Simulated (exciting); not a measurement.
Two BSE runs for the Cl L₂,₃ edge of TlCl, space group Pm-3m. Run A: exciting, all-electron LAPW+lo, PBE, exchange and screened direct term (singlet BSE), 3×3×3 shifted k points, 21 conduction bands, |G+q| up to 3 bohr⁻¹ (2.5 in the exchange term), full RPA screening with nempty = 45, Lorentzian half width 0.45 eV. Run B differs in one setting: k mesh, kernel cutoff, basis, band set, screening or width.

Energy from the Kohn–Sham onset, core level to the lowest empty state found on the meshes used; one zero for both, scaled to A's maximum:

| E (eV) | A | B |
| --- | --- | --- |
| -3.0 | 0.01 | 0.00 |
| -2.5 | 0.01 | 0.00 |
| -2.0 | 0.01 | 0.00 |
| -1.5 | 0.02 | 0.00 |
| -1.0 | 0.03 | 0.01 |
| -0.5 | 0.05 | 0.04 |
| 0.0 | 0.07 | 0.05 |
| 0.5 | 0.09 | 0.10 |
| 1.0 | 0.10 | 0.08 |
| 1.5 | 0.10 | 0.08 |
| 2.0 | 0.10 | 0.08 |
| 2.5 | 0.10 | 0.07 |
| 3.0 | 0.12 | 0.12 |
| 3.5 | 0.12 | 0.09 |
| 4.0 | 0.14 | 0.15 |
| 4.5 | 0.14 | 0.09 |
| 5.0 | 0.19 | 0.08 |
| 5.5 | 0.35 | 0.63 |
| 6.0 | 0.40 | 0.58 |
| 6.5 | 0.33 | 0.20 |
| 7.0 | 0.39 | 0.26 |
| 7.5 | 0.56 | 0.46 |
| 8.0 | 0.89 | 1.04 |
| 8.5 | 0.89 | 0.99 |
| 9.0 | 0.65 | 0.43 |
| 9.5 | 0.70 | 0.55 |
| 10.0 | 0.83 | 1.02 |
| 10.5 | 0.79 | 0.84 |
| 11.0 | 0.79 | 0.83 |
| 11.5 | 0.83 | 0.77 |
| 12.0 | 0.90 | 0.94 |
| 12.5 | 0.89 | 0.86 |
| 13.0 | 0.80 | 0.85 |
| 13.5 | 0.73 | 0.69 |
| 14.0 | 0.69 | 0.82 |
| 14.5 | 0.62 | 0.66 |
| 15.0 | 0.56 | 0.55 |
| 15.5 | 0.52 | 0.54 |
| 16.0 | 0.47 | 0.39 |
| 16.5 | 0.44 | 0.37 |
| 17.0 | 0.50 | 0.46 |
| 17.5 | 0.59 | 0.75 |
| 18.0 | 0.59 | 0.69 |
| 18.5 | 0.55 | 0.48 |
| 19.0 | 0.60 | 0.73 |
| 19.5 | 0.61 | 0.62 |
| 20.0 | 0.54 | 0.59 |

The database entry behind the starting cell differs from later determinations by our own check (0.1 to 0.3 % short, probably kX units), so it need not match the best structure at ambient conditions.

Question: Which is the likeliest?

The half width (eV) from 0.45 to 0.11. Against run A the r.m.s. difference is 27 %. The highest maximum lies at 8.2 eV (2.23), against 8.3 eV (1.00). Only the width of each line changes; the area stays. A table step wider than the lines misses their tops. Other settings could leave a like mark; this is the change that was made.

Wall times in the study that this comes from, which may hold more runs than are used here (exciting, PBE, LAPW, TlCl, 2 atoms), on shared hosts:

| run | k-mesh | empty bands | hardware | runs | wall time |
| --- | --- | --- | --- | --- | --- |
| SCF | 4×4×4 | – | 2 MPI ranks of Arm Neoverse V2 | 2 | 22 to 24 s each |
| core-level BSE | 3×3×3 | 21 | 2 MPI ranks of Arm Neoverse V2 | 1 | 8.9 min |
| core-level BSE, from stored matrix elements | 3×3×3 | 21 | 2 threads of Arm Neoverse V2 | 1 | 30 s |

Each time is that of one step. Some steps read the files of earlier runs, which need not all be listed here.

[Hosts, paths, dates, database ids (printed as entryN), source tags and the programs' standing remarks are cut or masked in the printed files.]
